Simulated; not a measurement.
# V_N-V_Be in Be3N2 (P6_3/mmc), charge +2, part 2 of 2

Aim: the structure, spin and electronic states of V_N-V_Be in Be3N2 (P6_3/mmc) with charge +2. The model is a cell of 120 host atoms with 1 N and 1 Be taken out.

Plane-wave PAW DFT, PBEsol and r2SCAN; relaxation and single points of a defect supercell at fixed charge in a uniform background.

So far: Starting point; Geometry, PBEsol.

### 2. Geometry, PBEsol (continued)

Level of this step: plane-wave PAW DFT, PBEsol; relaxation of all atoms of a defect supercell at fixed charge in a uniform background.

Relaxation path:

| step | energy less that of the first step (eV) | largest force component (eV/Å) |
| --- | --- | --- |
| 1 | 0.0000 | 2.0870 |
| 2 | -2.7069 | 1.7095 |
| 3 | -4.9853 | 0.6213 |
| 4 | -5.2803 | 0.6089 |
| 5 | -5.5408 | 0.2623 |
| 6 | -5.5676 | 0.2211 |
| 7 | -5.5754 | 0.2390 |
| 8 | -5.5453 | 0.6942 |
| 9 | -5.5820 | 0.0746 |
| 10 | -5.5823 | 0.0380 |
| 11 | -5.5824 | 0.0051 |

Relaxation step 8 was tried and not accepted.

The atoms that moved most (Å, from the sites as typed, ahead of the random displacement, the mean shift of all atoms taken out):

| atom | dx | dy | dz | length |
| --- | --- | --- | --- | --- |
| Be48 | 0.096 | 0.016 | -0.369 | 0.382 |
| Be100 | -0.090 | 0.355 | -0.051 | 0.370 |
| Be42 | -0.351 | -0.104 | -0.049 | 0.370 |
| Be70 | 0.305 | -0.176 | -0.099 | 0.366 |
| Be6 | -0.035 | -0.345 | 0.108 | 0.363 |
| Be106 | -0.011 | -0.101 | -0.342 | 0.357 |
| Be94 | 0.275 | 0.200 | 0.108 | 0.356 |
| Be99 | 0.198 | -0.114 | 0.075 | 0.241 |

The largest force component ends at 0.0051 eV/Å, within the tolerance of 0.02 eV/Å. The energy fell by 5.58 eV, counted from the randomly displaced start.

The atoms nearest to the centre after the run:

| atom | distance (Å) |
| --- | --- |
| Be100 | 2.076 |
| Be42 | 2.078 |
| Be105 | 2.202 |
| N54 | 2.283 |
| N111 | 2.286 |
| N116 | 2.303 |
| Be99 | 2.469 |
| Be94 | 2.527 |
| Be6 | 2.535 |

### 3. Single point on the relaxed structure

Defect states can disperse in a cell of this size, so the energy is taken again at a 2×2×2 shifted mesh, on the relaxed structure. This run also reports how far each state near the gap is spread, and the spin density at the nuclei.

The sampling is now a 2×2×2 shifted mesh.

Input file qp2_M1.point/input.yaml:

```yaml
crystal:
  checkpoint: "../qp2_M1.relax.run"
  host: checkpoint
total_charge: 2
basis:
  ecutwfc: 420
  xc_grid: 2
hamiltonian:
  xc: pbesol
kpoints:
  mp_grid: { grid: [2, 2, 2], shift: [0.5, 0.5, 0.5] }
magnetization:
  spin_polarized: true
  initial_magnetization: 1
  spin_locking: { lock_magnetization: hard }
scf:
  occupations: { method: fermi_dirac, width: 0.01 }
  max_iter: 80
output:
  forces: true
  eigenvalues: true
  charged_corrections:
    epsilon: [4.54, 4.54, 5.47]
    static_epsilon: [11.71, 11.71, 32.82]
    defect_position: [0.5, 0.583333, 0.539123]
  eigenstates: { localisation: true }
  populations: true
  efg: {}
checkpoint:
  read: "../qp2_M1.relax.run"
  write: "../qp2_M1.point.run"
  compress: false
  write_wavefunctions: false
  write_every: 100000
```

The run is started by

```sh
$ dft run input.yaml --threads 4 --pin off --max-ram 7536MiB --backend cpu --events-out ev --progress --plain --runs-dir out
```

Numbers of over 12 decimals in the logs are rounded to 6 here.

Output:

```text
[...]
crystal.checkpoint: the structure is that of <dir>, a `relax` run, at its step 11: its result, under pbesol at a charge of 2 e; 118 atoms read, 0 with a starting moment; crystal.structure_sha256 for this input is
[...]
Crystal: 118 atoms, lattice volume = 812.349 Å³
Basis set: ecut = 420 eV, 15933 PW (Γ), exchange–correlation on 144×144×144 points (8 copies of the dense FFT grid, shifted against one another)
Bands: 306, of which v1, the nominal top of the filled ones, is band 188 counted from 1 (187 counted from 0)
Symmetry: 1 space group operations
[...]
k-points: 4 of 8 (time reversal used)
[...]
Stability of the state it starts from, as read at its close in the collinear treatment: not read negative (Ritz values of 1 − χ₀K, real part plus size of imaginary part, from 1.2 to 2.2, by its mixing steps under no symmetry); [...]
Starting moments: Σ|m| = 1 μB on 118 of 118 sites; this step starts from the density that it was given
[...]
iter 1 solved again at ethr=3.98e-6 eV; its pass at ethr=3.10e-3 eV (dr2=1.49e-2 eV) is discarded
[...]
SCF iter   9: F=-24348.328344 eV  HF=-24348.328344 eV  |F-HF|=7.53e-10  |Δ(HF+E_count)|=  1.42e-10  Δρ=3.03e-7 (↑2.53e-7 ↓3.03e-7)  dr2=2.42e-9  dr2_m=1.73e-10  M=1.000 μB ∫|m|=1.079 μB  ethr=6.72e-12  ⟨swp⟩=2.8  Hψ=4016  notcnv=0
SCF 1 converged in 9 iterations: F = -24348.328344 eV  dr2 = 2.42e-9
[...]
SCF converged after 9 iterations
[...]
Magnetization: 1.0000 μB (188.0000 up, 187.0000 down)
Absolute magnetization: 1.0800 μB (∫|ρ↑−ρ↓|, with the PAW one-centre terms)
[...]
Per-site moments (μB) at R_I (Å): [(-4.3812134413341426e-5, 0.688482), (-4.845523713786326e-6, 0.684461), (-1.430285364269937e-5, 0.687373), [... 115 left out ...]
Free energy (F): -24348.328344 eV
[...]
Internal energy: -24348.322435 eV  (E = F + TS)
E sigma→0 (E₀):  -24348.325390 eV
Entropy (-TS):   -0.005909 eV (-0.050 meV/atom)
Fermi energy:    7.617516 (↑ 8.567401, ↓ 7.617270) eV
[...]
--- Forces (eV/Å), atoms counted from 1 ---
  atom   1  Be    -0.00802232     0.01445850    -0.00274738
  atom   2  Be    -0.00362403     0.00897997    -0.00373875
  [... 3 atoms left out ...]
  atom   6  Be     0.00722262    -0.01241543    -0.01397515
  [... 35 atoms left out ...]
  atom  42  Be    -0.01390738     0.00214840     0.00939607
  [... 5 atoms left out ...]
  atom  48  Be    -0.09527963     0.24226580     0.02759139
  [... 5 atoms left out ...]
  atom  54  N      0.02965594    -0.02648549    -0.01152784
  [... 39 atoms left out ...]
  atom  94  Be    -0.00050422     0.01695371     0.01868570
  [... 4 atoms left out ...]
  atom  99  Be     0.00740701     0.02914736     0.01312455
  atom 100  Be    -0.00582256     0.02431372     0.01720621
  [... 4 atoms left out ...]
  atom 105  Be    -0.04430198     0.17276412     0.00545559
  [... 5 atoms left out ...]
  atom 111  N     -0.00447421    -0.00407401    -0.02905015
  [... 4 atoms left out ...]
  atom 116  N      0.10786562    -0.27762440     0.03468364
  [... 2 atoms left out ...]
  max |Σ_I F_I| component: 1.37e-5 eV/Å
--- PAW observables at the nuclei: V_zz in 10²¹ V/m², potentials from the cell's mean, atoms counted from 1 ---
  [... 10 lines on atoms farther from the defect left out ...]
  atom   6  Be V_zz =    +1.186724   η = 0.2984   by run symmetry: allowed
            electrostatic potential = -243.466588 V   contact ρ = 236.065207 e/Å³   contact ρ_s (e/Å³): all electrons -0.001415, valence -0.001159
  [... 70 lines on atoms farther from the defect left out ...]
  atom  42  Be V_zz =    +1.168599   η = 0.4097   by run symmetry: allowed
[...]
atom  48  Be V_zz =    +0.714141   η = 0.4125   by run symmetry: allowed
[...]
atom  54  N  V_zz =    -0.941919   η = 0.5810   by run symmetry: allowed
[...]
atom  94  Be V_zz =    +1.191548   η = 0.3086   by run symmetry: allowed
[...]
atom  99  Be V_zz =    +0.587938   η = 0.3689   by run symmetry: allowed
[...]
atom 100  Be V_zz =    +1.168185   η = 0.4191   by run symmetry: allowed
[...]
atom 105  Be V_zz =    +1.333939   η = 0.3660   by run symmetry: allowed
[...]
atom 111  N  V_zz =    -1.003257   η = 0.6966   by run symmetry: allowed
[...]
atom 116  N  V_zz =    +2.022584   η = 0.9686   by run symmetry: allowed
[...]
F Makov-Payne    = n/a  (the rows are of the electrons' constant alone; dft place-levels tells what screens the charge)
[...]
--- Band table (eV; the first three rows and the last of 8) ---
[...]
[... further k-points left out ...]
--- Löwdin populations: 118 sites ---
  site symbol       q [e]    m [muB]
     0     Be      0.5190    -0.0003
     1     Be      0.5188    -0.0002
  [... 3 atoms left out ...]
     5     Be      0.5238    -0.0002
  [... 35 atoms left out ...]
    41     Be      0.5194     0.0001
  [... 5 atoms left out ...]
    47     Be      0.5085    -0.0023
  [... 5 atoms left out ...]
    53      N      6.7876     0.0084
  [... 39 atoms left out ...]
    93     Be      0.5239    -0.0003
  [... 4 atoms left out ...]
    98     Be      0.5173    -0.0003
    99     Be      0.5192    -0.0001
  [... 4 atoms left out ...]
   104     Be      0.5259    -0.0023
  [... 5 atoms left out ...]
   110      N      6.7872     0.0104
  [... 4 atoms left out ...]
   115      N      6.7644     0.2049
  [... 2 atoms left out ...]
  spilling = 0.048673 (of n_electrons = 375.000000)
```

Run time: 4.1 min. Hardware: 4 threads of Arm Neoverse V1, shared host; peak memory 5.1 GiB; 16 min of CPU time.

Under PBEsol at a 2×2×2 shifted mesh the largest force component on this structure is 0.28 eV/Å, so it isn't at rest in these settings.

From eigenstates.tsv, first k-point; energies on the run's zero. The participation number counts the atoms that a state is spread over, of 118; bands count from 0.

| spin | band | energy (eV) | occupation | participation | largest share on | share |
| --- | --- | --- | --- | --- | --- | --- |
| down | 181 | 7.017 | 1.00 | 50.0 | N87 | 0.06 |
| down | 182 | 7.060 | 1.00 | 44.4 | N116 | 0.08 |
| down | 183 | 7.173 | 1.00 | 50.9 | N116 | 0.06 |
| down | 184 | 7.184 | 1.00 | 49.3 | N89 | 0.05 |
| down | 185 | 7.285 | 1.00 | 33.8 | N116 | 0.12 |
| down | 186 | 7.319 | 1.00 | 21.3 | N116 | 0.17 |
| down | 187 | 7.635 | 0.14 | 21.8 | N116 | 0.15 |
| down | 188 | 9.674 | 0.00 | 17.8 | Be70 | 0.11 |
| down | 189 | 11.762 | 0.00 | 44.0 | Be100 | 0.07 |
| down | 190 | 12.098 | 0.00 | 87.3 | Be104 | 0.03 |
| down | 191 | 12.152 | 0.00 | 96.0 | Be18 | 0.02 |
| up | 182 | 7.017 | 1.00 | 45.7 | N116 | 0.09 |
| up | 183 | 7.120 | 1.00 | 46.2 | N116 | 0.09 |
| up | 184 | 7.145 | 1.00 | 48.5 | N113 | 0.05 |
| up | 185 | 7.203 | 1.00 | 34.1 | N116 | 0.12 |
| up | 186 | 7.257 | 1.00 | 33.0 | N116 | 0.11 |
| up | 187 | 7.505 | 1.00 | 40.7 | N116 | 0.08 |
| up | 188 | 9.668 | 0.00 | 17.7 | Be70 | 0.11 |
| up | 189 | 11.758 | 0.00 | 44.0 | Be100 | 0.07 |
| up | 190 | 12.095 | 0.00 | 87.2 | Be104 | 0.03 |
| up | 191 | 12.147 | 0.00 | 96.1 | Be18 | 0.02 |
| up | 192 | 12.218 | 0.00 | 72.1 | Be42 | 0.05 |

Löwdin populations of the atoms near the centre, and their excess over far atoms of the same element, which can also hold differences between inequivalent host sites (the log counts sites from 0):

| atom | distance from the centre (Å) | electrons | excess |
| --- | --- | --- | --- |
| Be100 | 2.08 | 0.519 | 0.001 |
| Be42 | 2.08 | 0.519 | 0.001 |
| Be105 | 2.20 | 0.526 | 0.008 |
| N54 | 2.28 | 6.788 | -0.023 |
| N111 | 2.29 | 6.787 | -0.024 |
| N116 | 2.30 | 6.764 | -0.047 |
| Be99 | 2.47 | 0.517 | -0.001 |
| Be94 | 2.53 | 0.524 | 0.006 |

The largest moments in the atoms' spheres: N116 0.12, N118 0.06, N60 0.05, N89 0.04, N59 0.03, N117 0.03 μB.

Isotropic hyperfine couplings from the contact spin densities (Fermi contact term with core polarisation, no dipolar part), the largest:

| atom | isotope | distance from the centre (Å) | contact spin density (e/Å³) | A (MHz) |
| --- | --- | --- | --- | --- |
| N118 | 14N | 3.60 | 0.0456 | 2.2 |
| N116 | 14N | 2.30 | 0.0439 | 2.1 |
| Be106 | 9Be | 2.68 | -0.0160 | 1.5 |
| N60 | 14N | 4.06 | 0.0252 | 1.2 |
| N89 | 14N | 4.08 | 0.0233 | 1.1 |
| Be96 | 9Be | 3.86 | -0.0110 | 1.0 |
| Be107 | 9Be | 3.69 | -0.0109 | 1.0 |
| Be76 | 9Be | 4.59 | -0.00998 | 0.9 |
| N117 | 14N | 2.97 | 0.0191 | 0.9 |
| N59 | 14N | 3.59 | 0.0180 | 0.9 |

### 4. Single point, r2SCAN

r2SCAN on the same structure is run to see how far the result rests on the functional, though not on the errors that semilocal functionals share; the sampling changes too, to one point at (¼, ¼, ¼), so differences hold both changes. This run also reports how far each state near the gap is spread, and the spin density at the nuclei.

The sampling is now one point at (¼, ¼, ¼).

Input file qp2_M1.r2scan/input.yaml:

```yaml
crystal:
  checkpoint: "../qp2_M1.relax.run"
  host: checkpoint
total_charge: 2
basis:
  ecutwfc: 500
  xc_grid: 2
hamiltonian:
  xc: r2scan
kpoints:
  mp_grid: { grid: [1, 1, 1], shift: [0.25, 0.25, 0.25] }
magnetization:
  spin_polarized: true
  initial_magnetization: 1
  spin_locking: { lock_magnetization: hard }
scf:
  occupations: { method: fermi_dirac, width: 0.01 }
  max_iter: 80
output:
  forces: true
  eigenvalues: true
  charged_corrections:
    epsilon: [4.54, 4.54, 5.47]
    static_epsilon: [11.71, 11.71, 32.82]
    defect_position: [0.5, 0.583333, 0.539123]
  eigenstates: { localisation: true }
  populations: true
  efg: {}
  band_densities: [{ bands: [v1, v1] }, { bands: [c1, c1] }]
  write_density: true
  write_potential: true
  volumetric_format: npy
checkpoint:
  write: "../qp2_M1.r2scan.run"
  compress: false
  write_wavefunctions: false
  write_every: 100000
```

Output:

```text
[...]
Warning: This run holds its total moment fixed (magnetization.spin_locking.lock_magnetization: hard) and mixes its density by anderson or broyden (scf.mixing.algorithm, typed or taken by auto). [...]
[...]
Crystal: 118 atoms, lattice volume = 812.349 Å³
Basis set: ecut = 500 eV, 20549 PW (Γ), exchange–correlation on 144×144×144 points (8 copies of the dense FFT grid, shifted against one another)
Bands: 306, of which v1, the nominal top of the filled ones, is band 188 counted from 1 (187 counted from 0)
Symmetry: 1 space group operations
[...]
k-points: 1
[...]
Starting moments: Σ|m| = 1 μB on 118 of 118 sites
[...]
--- Löwdin populations: 118 sites ---
  site symbol       q [e]    m [muB]
     0     Be      0.5028    -0.0003
     1     Be      0.5028    -0.0003
[...]
5     Be      0.5077    -0.0002
[...]
41     Be      0.5037    -0.0000
[...]
47     Be      0.4915    -0.0043
[...]
53      N      6.8412     0.0072
[...]
93     Be      0.5081    -0.0004
[...]
98     Be      0.5002    -0.0005
    99     Be      0.5036    -0.0004
  [... 4 atoms left out ...]
   104     Be      0.5084    -0.0039
  [... 5 atoms left out ...]
   110      N      6.8389     0.0125
  [... 4 atoms left out ...]
   115      N      6.7900     0.2512
  [... 2 atoms left out ...]
  spilling = 0.045302 (of n_electrons = 375.000000)
--- Band densities, each state counted as filled ---
  window                                       electrons  max residual (eV)  cut levels
  bands: [v1, v1]                    1.000000 + 1.000000             9.2e-5           0
  bands: [c1, c1]                    1.000000 + 1.000000             4.5e-4           0
[key lines of the parts left out:]
SCF converged after 17 iterations
Magnetization: 1.0000 μB (188.0000 up, 187.0000 down)
Free energy (F): -24866.042227 eV
Fermi energy:    7.429934 (↑ 8.668279, ↓ 7.359018) eV
```

Run time: 2.3 min. Hardware: 4 threads; peak memory 3.5 GiB.

Under r2SCAN at one point at (¼, ¼, ¼) the largest force component on this structure is 0.10 eV/Å.

Under r2SCAN at one point at (¼, ¼, ¼), the highest filled state is spin up, spread over 56 of 118 atoms, and the lowest empty one, 0.23 eV above it, is spin down, spread over 19 of 118 atoms.

The largest moments in the atoms' spheres: N116 0.15, N118 0.07, N60 0.06, N89 0.05, N117 0.03, N58 0.03 μB.

Contact couplings A = (2/3) μ0 ge μB gN μN ρs / (2S h), for each element's most abundant magnetic isotope:

| atom | isotope | distance from the centre (Å) | contact spin density (e/Å³) | A (MHz) |
| --- | --- | --- | --- | --- |
| N116 | 14N | 2.30 | 0.162 | 7.8 |
| N118 | 14N | 3.60 | 0.114 | 5.5 |
| N60 | 14N | 4.06 | 0.0749 | 3.6 |
| Be106 | 9Be | 2.68 | -0.0374 | 3.5 |
| N89 | 14N | 4.08 | 0.0613 | 2.9 |

Spin density in the ab plane at fractional z = 0.539, through the centre, with atoms of Be and N within 0.45 Å of it.

Ten even steps from '_' (-0.36 × 1e-3 e/Å³) to '@' (7.74 × 1e-3 e/Å³), each cell a mean:
```
--::______________________::%%++..________________..--==
..________________________::::..____________________....
______......--..__________________::++::::::..__________
____..::::@@##::________________::**@@--**--____________
____....++@@==________________..::++====--..____________
______..--::______..____________........________________
______________..====________________________..::..______
____________..==@@--______________________..--::________
____________::==--......________________..........______
..__________..____....________________________..________
--..________________________________________________..::
::..________________________________________________::==
::..______________________________________________....__
..________....________________________________________..
______..::--..______________________..__________________
______::--..____________________________________________
______..__..____________________________________________
________..____________________________________..________
________________....________________________..::....____
______________......::..__________________......::..____
__________________::::..______________________::::..____
..________________..________________________....________
::________________________..__::::__________________..::
--::..__________________..__++%%--..______________..--**
```
Columns run along a (9.8 Å), rows up along b (9.8 Å). Atoms in or near the plane, at fractional coordinates: Be at (0.00, 0.17), Be at (0.16, 0.00), N at (0.00, 0.00), N at (0.17, 0.34), N at (0.34, 0.17), Be at (0.00, 0.67), Be at (0.16, 0.50), Be at (0.34, 0.84), N at (0.00, 0.50), N at (0.16, 0.84), N at (0.32, 0.66), Be at (0.50, 0.16), Be at (0.67, 0.00), Be at (0.84, 0.34) and more.

From the caveats of place-levels on the PBEsol run of this state at a 2×2×2 shifted mesh, each cut to its opening words:

- charge +2 (1 μB): it parts from the run at its places by a charge that spreads by about 2 Å along one vector (1.5 Å or more is wide), by its potential at epsilon [4.54, 4.54, [...]
- charge +2 (1 μB): a band-filling correction moves a carrier to the host's band edge, which changes its energy by -0.308 eV
- charge +2 (1 μB): the far atoms show a dipole or second moment of the defect's charge, for which the correction takes or leaves out 0.785 eV: further moments aren't read, and [...]

### 5. What came out

| Item | Value |
| --- | --- |
| charge | +2 |
| total moment | 1.00 μB, locked in the input |
| energy gained in the first finished relaxation of this state as set up | 5.58 eV, from the randomly displaced start |
| largest displacement from the ideal sites (PBEsol) | 0.38 Å |
| atoms nearest to the centre (PBEsol) | Be 2.08, Be 2.08, Be 2.20, N 2.28, N 2.29, N 2.30 Å |
| states at the filling edge (PBEsol, 2×2×2 shifted mesh) | filled in part |
| largest moment in an atom's sphere (PBEsol, 2×2×2 shifted mesh) | 0.12 μB on N116 |
| highest filled state at the first k-point (r2SCAN, one point at (¼, ¼, ¼)) | spin up, spread over 56 of 118 atoms |
| lowest empty state at the first k-point (r2SCAN, one point at (¼, ¼, ¼)) | 0.23 eV above it, spin down, spread over 19 of 118 atoms |
| largest moment in an atom's sphere (r2SCAN, one point at (¼, ¼, ¼)) | 0.15 μB on N116 |

At charge +2 the cell relaxes by 5.58 eV from its start (a figure that depends in part on that start) in its first finished relaxation; after the last one (PBEsol) atoms stand up to 0.38 Å from the ideal sites; at the first k-point (r2SCAN, one point at (¼, ¼, ¼)) the highest filled state is spread over 56 of 118 atoms and the lowest empty one lies 0.23 eV above it. place-levels (PBEsol) holds charge +2 at 1 μB, and puts (+2/+1) at -0.04 eV (with band filling) above the valence top, with a gap of 3.25 eV. The energy fell by 5.582 eV from the randomly displaced start; against the sites as typed, Be48 ends farthest off, by 0.38 Å, once the mean shift is taken out. Under PBEsol at a 2×2×2 shifted mesh the largest force component on this structure is 0.28 eV/Å, so it isn't at rest in these settings. Against a neutral run at the same places, place-levels reads the difference in charge as wide (1.95 Å where it is widest against the cell, wide from 1.47 Å); the carrier so read can be that of either run. Under PBEsol at a 2×2×2 shifted mesh, some levels at the filling edge are filled in part, under a smearing of 0.01 eV. Under PBEsol at a 2×2×2 shifted mesh, the place-levels run that reads this state adds a band-filling term of -0.31 eV, which it does where it finds carriers beyond a band edge of the host. Under PBEsol the spin or a carrier reads as spread out; as far as it is, those hyperfine couplings shrink as the cell grows and aren't those of a centre alone. Under r2SCAN at one point at (¼, ¼, ¼), the place-levels run that reads this state adds a band-filling term of -0.28 eV, which it does where it finds carriers beyond a band edge of the host. Keep in mind (PBEsol results): PBEsol makes the gap too small and tends to spread out bound carriers; force components of up to 0.28 eV/Å remain in a run at the final settings.

[Logs are printed without paths, hosts, clocks, repeated set-up lines and the standing remarks that a program may print on its own settings, such as how far it seeks lower states.]

[Hosts, paths, dates, database ids (printed as entryN), source tags and the programs' standing remarks are cut or masked in the printed files.]

[A defect's name tells the site on which it was built; relaxed atoms can leave that site.]

[For some hosts the program warned that the k-mesh of the response run may be too coarse for force constants and the static dielectric constant; such warnings are not shown here.]
